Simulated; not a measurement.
# Bands by layer and vacuum level of monolayer H-MoTe2, part 2 of 2

How far below the vacuum do the levels of monolayer H-MoTe2 lie, and where along the normal do they sit?

From the literature, measured:
- Band energy, valence band maximum at K minus valence band top at Gamma: 0.615 eV (ARPES (He I, 21.2 eV); pristine exfoliated monolayer, measured at 30-40 K). “Direct Measurement of the Electronic Structure and band gap nature of atomic-layer-thick 2H-MoTe2”, 2020, arxiv:2001.05894.
- Spin–orbit splitting, valence band spin splitting at K: 212 meV (ARPES, Gaussian fit of EDC; pristine exfoliated monolayer, measured at 30-40 K). “Direct Measurement of the Electronic Structure and band gap nature of atomic-layer-thick 2H-MoTe2”, 2020, arxiv:2001.05894.

DFT, PBE, plane-wave PAW, default files, scalar-relativistic (the session's first sound run).

So far, gap on the k-mesh (eV): step 2 (the crystal that the slab is cut from) 0.760.

## Step 4: Bands by layer (continued)

Shapes are the site's partial DOS without matrix elements, which overweights lines from ligand s bands. Intensity, Mo L-beta2 against emission energy less the core level's binding energy, zero at the valence-band maximum; read off at these points:

```csv
emission energy less the core level's binding energy (eV),"intensity, Mo L-beta2 (% of the unpolarised maximum)"
-14.00,2.05
-13.50,2.48
-13.00,3.11
-12.50,4.06
-12.00,5.52
-11.50,7.54
-11.00,9.68
-10.50,10.7
-10.00,9.70
-9.50,7.92
-9.00,6.75
-8.50,6.42
-8.00,6.75
-7.50,7.67
-7.00,9.30
-6.50,12.0
-6.00,16.5
-5.50,23.7
-5.00,33.7
-4.50,44.1
-4.00,52.7
-3.50,62.2
-3.00,73.1
-2.50,83.4
-2.00,92.3
-1.50,98.7
-1.20,100.0
-1.00,99.1
-0.50,88.4
0.00,65.8
0.50,42.4
1.00,26.9
```

Window up to 6.0 eV. Shell moments, by row:

```csv
element,shell,occupied states an atom,centre of occupied part (eV),rms width of occupied part (eV),centre up to the window's top (eV),rms width up to the window's top (eV)
Te,5s,1.799,-10.12,2.524,-9.278,4.067
Te,5p,4.031,-2.844,1.854,-1.194,3.028
Mo,5s,0.5595,-7.845,4.184,-1.514,6.904
Mo,5p*,0.261,-3.029,2.891,4.393,2.504
Mo,4d,5.513,-2.446,2.365,-0.4002,2.992
```

Shapes are the site's partial DOS without matrix elements, which overweights lines from ligand s bands. Emission peaks, by row:

```csv
line,energy (eV),height (%)
Mo L-beta2,-10.52,10.69
Mo L-beta2,-1.223,100
```

The broadened DOS, unweighted empty DOS by E, zero at the valence-band maximum; read off at these points:

```csv
E (eV),"broadened DOS, unweighted empty DOS (states/eV/cell)"
-0.95,0
-0.75,0
-0.55,0
-0.25,0
-0.05,4.9e-6
0.15,1.4e-4
0.35,0.00241
0.55,0.0250
0.85,0.339
1.05,1.09
1.25,2.28
1.45,3.36
1.65,3.90
1.85,4.00
1.95,3.94
2.15,3.58
2.35,2.87
2.55,2.09
2.85,1.55
3.05,1.74
3.25,2.32
3.45,2.79
3.65,2.56
3.95,1.49
4.15,1.16
4.35,1.19
4.55,1.36
4.75,1.59
5.05,1.78
5.25,1.81
5.45,1.86
```

Recipe: projected DOS times atomic cross section and asymmetry factor (linear light, 54.7° from the polarisation), occupied states only, Fermi edge at 300 K, a Lorentzian width of 0.1 eV growing by 0.03 eV per eV of binding energy, and a resolution of 0.6 eV. Each atom is damped by exp[−depth/(λ cos θ)], θ = 45° from the normal, λ from the universal curve. Curves are cut 10 eV under the photon energy, above any shell that the free atom's threshold puts out of reach, or at the lower edge of the window: 11.2 eV at 21.2 eV, 14.4 eV at 60 eV, 14.4 eV at 150 eV, 14.4 eV at 1486.7 eV and 14.4 eV at 9251.7 eV. A star in tables and legends marks shells that hold the states left over by the projection (1.1 % of the filled ones), a stand-in for orbitals that the files don't project on. Matrix elements of the solid and inelastic losses aren't modelled, nor non-dipole terms, which matter above 3 keV.

How the area divides among the shells (%):

```csv
shell,21.2 eV,60 eV,150 eV,1486.7 eV,9251.7 eV
Te 5s,0.2,12.5,21.5,23.6,49.6
Te 5p,29.2,22.9,23.6,39.3,44.0
Mo 5s,0.0,0.6,1.0,0.9,1.7
Mo 4d,70.4,63.0,53.7,35.8,4.5
```

Cross sections used, in Mb an electron:

```csv
shell,21.2 eV,60 eV,150 eV,1486.7 eV,9251.7 eV
Te 5s,0.034,0.061,0.027,8.4e-4,2.5e-5
Te 5p,1.4,0.050,0.013,6.2e-4,9.8e-6
Mo 5s,0.022,0.023,0.0084,2.2e-4,5.6e-6
Mo 4d,5.0,0.24,0.047,8.4e-4,1.5e-6
```

Regions along c: top from 10.7 to 15.1 Å, middle from 8.4 to 10.2 Å.

States with weight above 0.08 nearest the zero at K of the zone, within the window kept, -5.5 to 4.3 eV (levels that the program groups as degenerate share a row):

```csv
E (eV),"weight, total","weight, top","weight, middle"
-4.41,1.00,0.31,0.15
-3.84,1.00,0.29,0.24
-3.00,1.00,0.39,0.06
-2.93,1.00,0.23,0.47
-1.78,1.00,0.24,0.39
0.00,1.00,0.08,0.80
1.16,1.00,0.03,0.83
1.84,1.00,0.22,0.51
2.58,1.00,0.10,0.72
4.12,1.00,0.14,0.57
```

States with weight above 0.08 nearest the zero at Γ of the zone, within the window kept, -5.5 to 4.3 eV (levels that the program groups as degenerate share a row):

```csv
E (eV),"weight, total","weight, top","weight, middle"
-5.02,1.00,0.22,0.50
-1.82,1.00,0.32,0.18
-1.62,2.00,0.14,1.53
-0.84,2.00,0.19,1.26
-0.54,1.00,0.15,0.50
3.15,2.00,0.62,0.47
3.43,2.00,0.66,0.49
4.12,1.00,0.31,0.06
```

States with weight above 0.08 nearest the zero at M of the zone, within the window kept, -5.5 to 4.3 eV (levels that the program groups as degenerate share a row):

```csv
E (eV),"weight, total","weight, top","weight, middle"
-3.34,1.00,0.20,0.53
-2.27,1.00,0.17,0.47
-1.69,1.00,0.28,0.33
-0.77,1.00,0.14,0.59
-0.25,1.00,0.30,0.23
1.47,1.00,0.05,0.86
1.78,1.00,0.08,0.76
3.31,1.00,0.20,0.46
3.70,1.00,0.28,0.40
3.99,1.00,0.23,0.43
```

The largest force component on a free atom is 0.131 eV/Å. The relaxation held a dispersion term that this run leaves out, so the two needn't agree; the term doesn't enter the levels.

## Step 5: With spin–orbit coupling

This step: DFT, PBE, plane-wave PAW, default files, with spin-orbit coupling.

Spin–orbit coupling splits and shifts levels of heavy atoms, so the bands are solved again with spinors.

input.yaml

```yaml
crystal:
  lattice:
    - [3.5182000002, 0.0, 0.0]
    - [-1.7591000001, 3.0468505758, 0.0]
    - [0.0, 0.0, 18.6051888]
  atoms:
    - { symbol: Te, position: [0.6666666667, 0.3333333333, 0.5973985551] }
    - { symbol: Mo, position: [0.3333333333, 0.6666666667, 0.5] }
    - { symbol: Te, position: [0.6666666667, 0.3333333333, 0.4026014449] }
kpoints:
  mp_grid: { grid: [12, 12, 1] }
  band_path:
    path:
      - [0.3333333333333, 0.3333333333333, 0.0]
      - [0.0, 0.0, 0.0]
      - [0.5, 0.0, 0.0]
      - [0.3333333333333, 0.3333333333333, 0.0]
    npoints: 20
scf:
  occupations: { method: fermi_dirac, width: 0.02 }
  n_extra_bands: 16
hamiltonian:
  xc: pbe
  pseudopotentials: { kind: paw_fr }
output:
  forces: true
  write_potential: true
  volumetric_format: []
  fatbands: true
magnetization:
  noncollinear: true
  spin_orbit: true
```

On the command line:

```
$ dft run input.yaml --threads 2 --pin off --max-ram 4096MiB --backend cpu --events-out ev --progress --plain --runs-dir out
```

The job ended after 2.1 min (2 threads of Arm Neoverse V2, shared host; peak memory 1.1 GiB; 4.3 min of CPU time).

This step gave:

* free energy: -18923.3111 eV
* Fermi energy: 2.243 eV
* gap on the k-mesh: 1.020 eV
* gap on the path: 1.020 eV
* least direct gap on the path: 1.020 eV
* valence top on path: 0 eV
* ionisation potential, upper face: 4.711 eV
* upper vacuum level less the lowest empty level (Kohn–Sham affinity): 3.691 eV
* ionisation potential, lower face: 4.711 eV

Electronic bands along the path, in eV, zero at the valence-band maximum; v1 is the highest filled band, c1 the lowest empty one:

```csv
point,v4,v3,v2,v1,c1,c2,c3,c4
K,-1.91,-1.88,-0.22,0.00,1.02,1.06,1.70,1.76
halfway,-1.18,-0.83,-0.67,-0.59,1.14,1.22,1.70,1.79
Γ,-0.84,-0.84,-0.60,-0.60,2.69,2.69,3.00,3.00
halfway,-1.03,-1.03,-0.89,-0.89,1.38,1.38,2.04,2.04
M,-0.88,-0.88,-0.34,-0.34,1.34,1.34,1.67,1.67
halfway,-1.74,-1.73,-0.39,-0.20,1.32,1.32,1.88,1.99
K,-1.91,-1.88,-0.22,0.00,1.02,1.06,1.70,1.76
```

Side by side:

```csv
quantity,this run,base run,difference
"ionisation potential, upper face (eV)",4.7106,4.8419,-0.131
upper vacuum level less the lowest empty level (Kohn–Sham affinity) (eV),3.6907,3.687,0.00370
gap on the k-mesh (eV),1.0199,1.1549,-0.135
```

The two runs differ clearly in the gap on the k-mesh: 1.02 eV against 1.15 eV.

## Step 6: With LDA

This step: DFT, LDA, plane-wave PAW, default files, scalar-relativistic.

The run is repeated with LDA on the same cell, to see how much the levels hang on the functional.

input.yaml

```yaml
crystal:
  lattice:
    - [3.5182000002, 0.0, 0.0]
    - [-1.7591000001, 3.0468505758, 0.0]
    - [0.0, 0.0, 18.6051888]
  atoms:
    - { symbol: Te, position: [0.6666666667, 0.3333333333, 0.5973985551] }
    - { symbol: Mo, position: [0.3333333333, 0.6666666667, 0.5] }
    - { symbol: Te, position: [0.6666666667, 0.3333333333, 0.4026014449] }
kpoints:
  mp_grid: { grid: [12, 12, 1] }
scf:
  occupations: { method: fermi_dirac, width: 0.02 }
  n_extra_bands: 8
hamiltonian:
  xc: lda
  pseudopotentials: { kind: paw }
output:
  forces: true
  write_potential: true
  volumetric_format: []
  eigenstates:
    kpoints:
      - [0.33333333, 0.33333333, 0.0]
      - [0.31666667, 0.31666667, 0.0]
      - [0.3, 0.3, 0.0]
      - [0.28333333, 0.28333333, 0.0]
      - [0.26666667, 0.26666667, 0.0]
      - [0.25, 0.25, 0.0]
      # [... 40 more points ...]
      - [0.36666667, 0.26666667, 0.0]
      - [0.35, 0.3, 0.0]
    e_range: [-8.0, 6.0]
    unfold:
      supercell_matrix: [[1, 0, 0], [0, 1, 0], [0, 0, 1]]
      layers:
        axis: 3
        edges: [0.18812, 0.427335, 0.451557, 0.548443, 0.572665, 0.81188]
```

It took 16 s on 2 threads; peak memory 0.46 GiB; 31 s of CPU time.

Numbers from this step:

* free energy: -18497.9348 eV
* Fermi energy: 1.893 eV
* gap on the k-mesh: 1.148 eV
* ionisation potential, upper face: 5.116 eV
* upper vacuum level less the lowest empty level (Kohn–Sham affinity): 3.968 eV
* ionisation potential, lower face: 5.116 eV

A(k,E), total over k along the path and E. Zero: valence-band maximum.

Values in eV⁻¹, 12 rows by 16 columns, each cell a mean:
```
0.87 0.92 0.85 0.81 0.82 0.92 1.97 1.29 0.85 0.91 0.94 1.25 2.11 1.68 1.08 0.88
0.87 0.37 0.39 0.43 1.05 2.64 2.28 2.74 1.83 0.89 0.98 0.97 0.73 1.03 0.73 0.90
1.30 2.13 2.02 2.08 2.06 0.63 0.18 0.26 1.39 1.97 1.68 1.62 1.56 1.61 1.76 1.27
0.94 0.64 0.82 0.77 0.27 0.15 0.13 0.14 0.18 0.38 0.50 0.45 0.50 0.46 0.65 0.95
0.95 0.90 0.81 0.63 0.66 0.77 0.78 0.77 0.62 0.36 0.46 0.90 1.04 0.95 0.93 0.95
0.28 0.61 1.21 1.95 2.43 2.69 2.70 2.68 2.92 2.79 2.14 1.39 1.18 0.98 0.37 0.27
0.98 0.82 1.06 1.11 1.66 2.30 2.38 2.38 1.75 1.06 1.42 1.63 1.60 1.59 1.42 0.99
1.93 2.51 1.92 2.02 1.28 0.27 0.17 0.20 0.75 1.64 0.69 0.75 0.92 1.28 2.05 1.94
1.40 0.97 1.53 1.20 0.40 0.13 0.10 0.11 0.21 0.86 1.79 1.06 0.54 0.49 0.58 1.36
1.52 1.27 0.61 0.25 0.68 0.87 0.84 0.86 0.84 0.44 0.62 1.16 1.10 1.25 1.61 1.55
0.10 0.10 0.06 0.05 0.06 0.09 0.14 0.11 0.07 0.05 0.07 0.28 0.75 0.59 0.19 0.10
0.04 0.04 0.03 0.03 0.02 0.03 0.03 0.03 0.03 0.02 0.03 0.04 0.06 0.05 0.04 0.04
```
Columns: k along the path (Å⁻¹) from 0 to 2.82; rows upwards: E (eV) from -7.13 to 4.18.

Peaks of A(k,E) at the labelled points: for each region the eleven nearest the zero at most, each over 6 % of that point's highest, and the highest may be left out; weight and spread sum the levels within three half widths or 0.3 eV, so near peaks share levels. Peaks of the spectral function, the first 40 of 78 rows:

```csv
point,weight on,E (eV),A (1/eV),weight near the peak,rms spread of levels (eV)
K,total,-4.45,3.6,2,0.073
K,total,-3.81,2.485,1,0
K,total,-2.93,4.097,2,0.041
K,total,-1.75,2.244,1,0
K,total,-0.01,2.216,1,0
K,total,1.15,2.301,1,0
K,total,1.83,2.336,1,0
K,total,2.57,2.275,1,0
K,total,4.11,2.254,1,0
K,top,-4.43,1.015,0.558,0.072
K,top,-3.81,0.715,0.287,0
K,top,-2.95,1.272,0.621,0.04
K,top,-1.75,0.549,0.244,0
K,top,-0.01,0.19,0.082,0
K,top,1.15,0.1,0.032,0
K,top,1.83,0.492,0.224,0
K,top,2.57,0.234,0.096,0
K,top,4.11,0.322,0.138,0
K,middle,-4.51,0.846,0.448,0.069
K,middle,-3.81,0.601,0.242,0
K,middle,-2.89,1.161,0.54,0.026
K,middle,-1.75,0.882,0.394,0
K,middle,-0.01,1.743,0.796,0
K,middle,1.15,1.858,0.828,0
K,middle,1.83,1.243,0.511,0
K,middle,2.57,1.62,0.724,0
K,middle,4.11,1.271,0.57,0
Γ,total,-4.99,2.14,1,0
Γ,total,-1.63,5.263,3,0.092
Γ,total,-0.83,4.882,3,0.144
Γ,total,-0.57,3.151,3,0.144
Γ,total,3.15,5.371,4,0.135
Γ,total,3.39,5.408,4,0.135
Γ,top,-4.99,0.465,0.218,0
Γ,top,-1.79,0.807,0.456,0.09
Γ,top,-0.83,0.51,0.35,0.151
Γ,top,-0.55,0.434,0.35,0.151
Γ,top,3.15,1.686,1.278,0.135
Γ,top,3.39,1.748,1.278,0.135
Γ,middle,-4.99,1.068,0.499,0
```

From the valence-band maximum. Table of planar mean, electrostatic potential by z:

z (Å), planar mean, electrostatic potential (eV) and a bar from the least value:
```
      0.0        5.1 ##############################
      0.5        5.1 ##############################
      1.0        5.1 ##############################
      1.5        5.1 ##############################
      2.0        5.1 ##############################
      2.5        5.1 ##############################
      3.0        5.1 ##############################
      3.5        5.1 ##############################
      4.0        5.1 ##############################
      4.5        5.1 ##############################
      5.0        5.1 ##############################
      5.5        4.9 ##############################
      6.0        4.1 ############################
      6.5        0.7 #######################
      7.0       -2.9 #################
      7.5        0.3 ######################
      8.0       -3.8 ###############
      8.5       -4.7 ##############
      9.0      -11.8 ##
      9.5      -13.1 
     10.0       -5.7 ############
     10.5       -4.3 ##############
     11.0        0.1 ######################
     11.5       -2.1 ##################
     12.0       -0.6 #####################
     12.5        3.7 ############################
     13.0        4.8 #############################
     13.5        5.0 ##############################
     14.0        5.1 ##############################
     14.5        5.1 ##############################
     15.0        5.1 ##############################
     15.5        5.1 ##############################
     16.0        5.1 ##############################
     16.5        5.1 ##############################
     17.0        5.1 ##############################
     17.5        5.1 ##############################
     18.0        5.1 ##############################
```

Levels are drawn here with a half width of 0.15 eV, so heights of A(k,E) don't compare between steps with other widths.

The two runs compared:

```csv
quantity,this run,base run,difference
"ionisation potential, upper face (eV)",5.1162,4.8419,0.274
upper vacuum level less the lowest empty level (Kohn–Sham affinity) (eV),3.968,3.687,0.281
gap on the k-mesh (eV),1.1482,1.1549,-0.00668
```

The two runs differ clearly in the upper vacuum level less the lowest empty level (Kohn–Sham affinity): 3.97 eV against 3.69 eV.

## Step 7: Spin texture

This step: DFT, PBE, plane-wave PAW, default files, with spin-orbit coupling.

With spinors each state has a spin direction, which spin-resolved photoemission measures; a small grid round the zone centre shows its winding.

input.yaml

```yaml
crystal:
  lattice:
    - [3.5182000002, 0.0, 0.0]
    - [-1.7591000001, 3.0468505758, 0.0]
    - [0.0, 0.0, 18.6051888]
  atoms:
    - { symbol: Te, position: [0.6666666667, 0.3333333333, 0.5973985551] }
    - { symbol: Mo, position: [0.3333333333, 0.6666666667, 0.5] }
    - { symbol: Te, position: [0.6666666667, 0.3333333333, 0.4026014449] }
kpoints:
  mp_grid: { grid: [12, 12, 1] }
  band_path:
    path:
      - [-0.1399847, -0.051238, 0.0]
      - [-0.1049885, -0.0687361, 0.0]
      - [-0.0699924, -0.0862341, 0.0]
      - [-0.0349962, -0.1037322, 0.0]
      - [0.0, -0.1212303, 0.0]
      - [0.0349962, -0.1387284, 0.0]
      # [... 73 more points ...]
      - [0.1049885, 0.0687361, 0.0]
      - [0.1399847, 0.051238, 0.0]
    npoints: 1
scf:
  occupations: { method: fermi_dirac, width: 0.02 }
  n_extra_bands: 16
hamiltonian:
  xc: pbe
  pseudopotentials: { kind: paw_fr }
output:
  forces: true
  write_potential: true
  volumetric_format: []
  fatbands: true
magnetization:
  noncollinear: true
  spin_orbit: true
```

It took 2.7 min on 2 threads; peak memory 1.2 GiB.

Numbers from this step:

```
free energy                                                         : -18923.3111 eV
Fermi energy                                                        : 2.243 eV
gap on the k-mesh                                                   : 1.020 eV
ionisation potential, upper face                                    : 4.711 eV
upper vacuum level less the lowest empty level (Kohn–Sham affinity) : 3.691 eV
ionisation potential, lower face                                    : 4.711 eV
```

Band 43 along the map's middle row and column:

```csv
kx (1/Å),ky (1/Å),E (eV),<σx>,<σy>,<σz>
0.00,-0.25,-0.87,0.01,-0.18,0.72
0.00,-0.19,-0.85,-0.30,-0.33,-0.07
0.00,-0.12,-0.84,0.06,-0.05,0.91
0.00,-0.06,-0.84,0.01,-0.07,0.14
-0.25,0.00,-0.95,0.00,0.00,0.73
-0.19,0.00,-0.91,0.00,0.00,0.89
-0.12,0.00,-0.87,0.00,0.00,0.97
-0.06,0.00,-0.84,0.00,0.00,0.99
0.00,0.00,-0.84,0.00,0.00,0.20
0.06,0.00,-0.84,0.00,0.00,-0.99
0.12,0.00,-0.87,0.00,0.00,-0.97
0.19,0.00,-0.91,0.00,0.00,-0.89
0.25,0.00,-0.95,0.00,0.00,-0.73
0.00,0.06,-0.84,-0.06,-0.04,0.22
0.00,0.12,-0.84,0.13,-0.17,-0.58
0.00,0.19,-0.85,0.13,0.40,0.05
0.00,0.25,-0.87,0.22,0.39,0.43
```

Over the map, band 43 has a mean tangential spin of -0.01, a mean radial spin of +0.02 and a mean |σz| of 0.75, mostly out of the plane. Bands are counted by energy, so a crossing mixes characters, and in degenerate pairs only the sum is defined.

## Step 8: What came out

| Quantity | Value |
| --- | --- |
| ionisation potential | 4.84 eV |
| electron affinity (Kohn–Sham) | 3.69 eV |

**Reading.** The valence top of monolayer H-MoTe2 lies 4.84 eV below the vacuum and the lowest empty level 3.69 eV without spin–orbit coupling (4.71 and 3.69 eV with it). The gap on the path is direct at K; with spin–orbit coupling it is direct at K, 1.02 eV. The scalar-relativistic gap is 0.39 eV wider than in the crystal as given, the usual direction, since the bands that disperse along the stacking narrow in few sheets; relaxation of the sheet may add to it. At 21.2 eV the valence spectrum has its highest listed peaks within 10.8 eV at 0.7 eV (Mo 4d), 1.3 eV (Mo 4d) and 4.4 eV (Mo 4d). At 1486.7 eV the valence spectrum has its highest listed peaks within 13 eV at 1.4 eV (mixed, Mo 4d leading), 3.1 eV (Te 5p), 4.4 eV (Te 5p) and 10.6 eV (Te 5s). The shell named is the one with most of the intensity, cross sections included, not always the one with most states there. In the main run, from 1486.7 eV towards hard X-rays the Te 5s share grows by 26 points, as its cross section falls more slowly with photon energy than those of the shells it gains on. With spin-orbit coupling on, the ionisation potential moves from 4.84 to 4.71 eV. With LDA, the ionisation potential moves from 4.84 to 5.12 eV. Against experiment, the valence top at K less that at Γ, with spin–orbit coupling, is 0.60 eV here and 0.61 eV measured (“Direct Measurement of the Electronic Structure and band gap nature of atomic-layer-thick 2H-MoTe2”, 2020, arxiv:2001.05894), alike to 0.05 eV. Against experiment, the spin–orbit splitting of the valence top at K is 0.22 eV here and 0.21 eV measured (“Direct Measurement of the Electronic Structure and band gap nature of atomic-layer-thick 2H-MoTe2”, 2020, arxiv:2001.05894), alike to 0.05 eV. The in-plane lattice is the parent's, not this functional's own, and band edges are sensitive to such strain. The affinity uses the Kohn–Sham gap, which is too small, so the true affinity is lower and the true ionisation potential usually higher.

[Logs are printed without paths, hosts, clocks, repeated set-up lines and the standing remarks that a program may print on its own settings, such as how far it seeks lower states.]

[Hosts, paths, dates, database ids (printed as entryN), source tags and the programs' standing remarks are cut or masked in the printed files.]

[Maps of the electrostatic potential energy from the program leave out the sawtooth potential of an applied field or a dipole correction, so their vacuum need not be flat; work functions include it.]
